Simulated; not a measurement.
**Angle-resolved view of the (001) face of hcp Re (6-atom slab)**

Aim: the bands that angle-resolved photoemission would see on the (001) face of hcp Re (6-atom slab), and the vacuum level. Spin–orbit coupling is left out of the bands unless a step names it.

Program: an electronic-structure code. Level of theory: DFT, PBEsol, plane-wave PAW, scalar-relativistic; PAW set soft_1. Results are calculated unless marked as measured.

## Step 1: The starting structure

Symmetry: P6_3/mmc, No. 194, hexagonal system. Conventional cell: a = 2.761 Å, b = 2.761 Å, c = 4.458 Å, α = 90.00°, β = 90.00°, γ = 120.00°. Nearest to Re lie 12 Re at 2.74 to 2.76 Å.

## Step 2: The crystal that the slab is cut from

The crystal itself, as given and without relaxation, is the reference for what the surface changes.

File input.yaml:

```yaml
crystal:
  lattice:
    - [2.7608, 0.0, 0.0]
    - [-1.3804, 2.3909229348, 0.0]
    - [0.0, 0.0, 4.4582]
  atoms:
    - { symbol: Re, position: [0.6666666667, 0.3333333333, 0.75] }
    - { symbol: Re, position: [0.3333333333, 0.6666666667, 0.25] }
kpoints:
  mp_grid: { grid: [12, 12, 6] }
scf:
  occupations: { method: fermi_dirac, width: 0.05 }
  n_extra_bands: 4
hamiltonian:
  xc: pbesol
  pseudopotentials: { kind: paw, paw: { folder: soft_1 }, xc_functional: pbe }
output:
  forces: true
  stress: true
```

Run with:

```bash
$ dft run input.yaml --threads 4 --pin off --max-ram 14336MiB --backend cpu --events-out ev --progress --plain --runs-dir out
```

Planned after this: relaxing the atoms; bands by layer; Z+1 stand-in on atom 1; Z+1 stand-in on atom 5; Z+1 stand-in on atom 9; Z+1 stand-in on atom 13; shifts from the Z+1 runs. Settings of the main run: cutoff 420 eV, 18×18×1 k-mesh, Fermi-Dirac occupations, smearing width 0.05 eV, photon energies (21.2, 150, 1486.7, 5414.7) eV, gaussian fwhm 0.45 eV, lorentzian fwhm at zero 0.2 eV, lorentzian slope 0.08 eV per eV, sample temperature 77 K, light unpolarised, analyser angle 45 deg from the beam (unpolarised) or the polarisation (linear), emission gaussian fwhm 0.3 eV, DOS method Gaussian, spectral half width 0.08 eV, supercell matrix ([1, 0, 0], [0, 1, 0], [0, 0, 1]), primitive lattice ([2.7608, 0.0, 0.0], [-1.3804, 2.390923, 0.0], [0.0, 0.0, 25.1455]) Å, paw, PAW set soft 1.

What does the calculation give for the work function and states held at the top?

The Fermi level of the (001) face of hcp Re (6-atom slab) lies 5.01 eV below the vacuum. 5 levels of weight over 0.3 between −3.0 and 1.1 eV at the labelled points keep to the outer layers (over 36 % in the top region, under 6 % in the middle), as surface states do (in so thin a slab a quantum-well level with a node in the middle can look the same); of these the nearest to the zero is at -1.50 eV (Γ). Core shifts by the Z+1 route: Re -0.05 to +0.01 eV.

- work function: 5.01 eV
- states held at the top: -1.50 eV at Γ (49 % on each face); -1.54 eV at K (50 % on each face); -1.55 eV at K (48 % on each face); -1.58 eV at K (48 % on each face)
- Re 5d centre of the filled part above −10 eV, from the plotted curve, layer 1: -2.51 eV
- Re 5d centre of the filled part above −10 eV, from the plotted curve, layer 3: -2.88 eV
- Re 5d centre of the filled part above −10 eV, from the plotted curve, middle: -2.88 eV

At 21.2 eV the valence spectrum has its highest listed peaks within 10.8 eV at 1.2 eV (Re 5d), 3.6 eV (Re 5d) and 5.0 eV (Re 5d). At 1486.7 eV the valence spectrum has its highest listed peaks within 11 eV at 1.2 eV (Re 5d), 3.6 eV (Re 5d) and 5.0 eV (Re 5d). The shell named is the one with most of the intensity, cross sections included, not always the one with most states there. Small or evenly spaced maxima in the DOS and spectra can be ripples of the k-mesh or the slab's few quantum-well levels. Spin–orbit coupling is left out, which matters for the heavy atoms here. The slab's own atoms span 11.0 Å, so bulk bands appear as a few quantum-well levels, and states of the two faces can mix. The program warns of density or levels in the vacuum in some of these runs, so vacuum levels and energy differences can be a little off.

Measured cost of this study's runs, whether or not they are used above (PBEsol, cutoff 420 eV), all on 4 threads of Intel Xeon at 2.50GHz (Skylake/Cascade Lake), shared host:

| run | formula | atoms | k-mesh | runs | wall time |
| --- | --- | --- | --- | --- | --- |
| SCF | Re | 2 | 12×12×6 | 1 | 6.4 s |
| relaxation of atoms | Re | 6 | 12×12×1 | 1 | 86 s |
| SCF, states at listed k-points and DOS | Re | 6 | 18×18×1 | 1 | 56 s |
| SCF | Re23Os | 24 | 12×12×1 | 4 | 6.6 to 7.4 min each |

[Logs are printed without paths, hosts, clocks, repeated set-up lines and the standing remarks that a program may print on its own settings, such as how far it seeks lower states.]

[Hosts, paths, dates, database ids (printed as entryN), source tags and the programs' standing remarks are cut or masked in the printed files.]

[Maps of the electrostatic potential energy from the program leave out the sawtooth potential of an applied field or a dipole correction, so their vacuum need not be flat; work functions include it.]
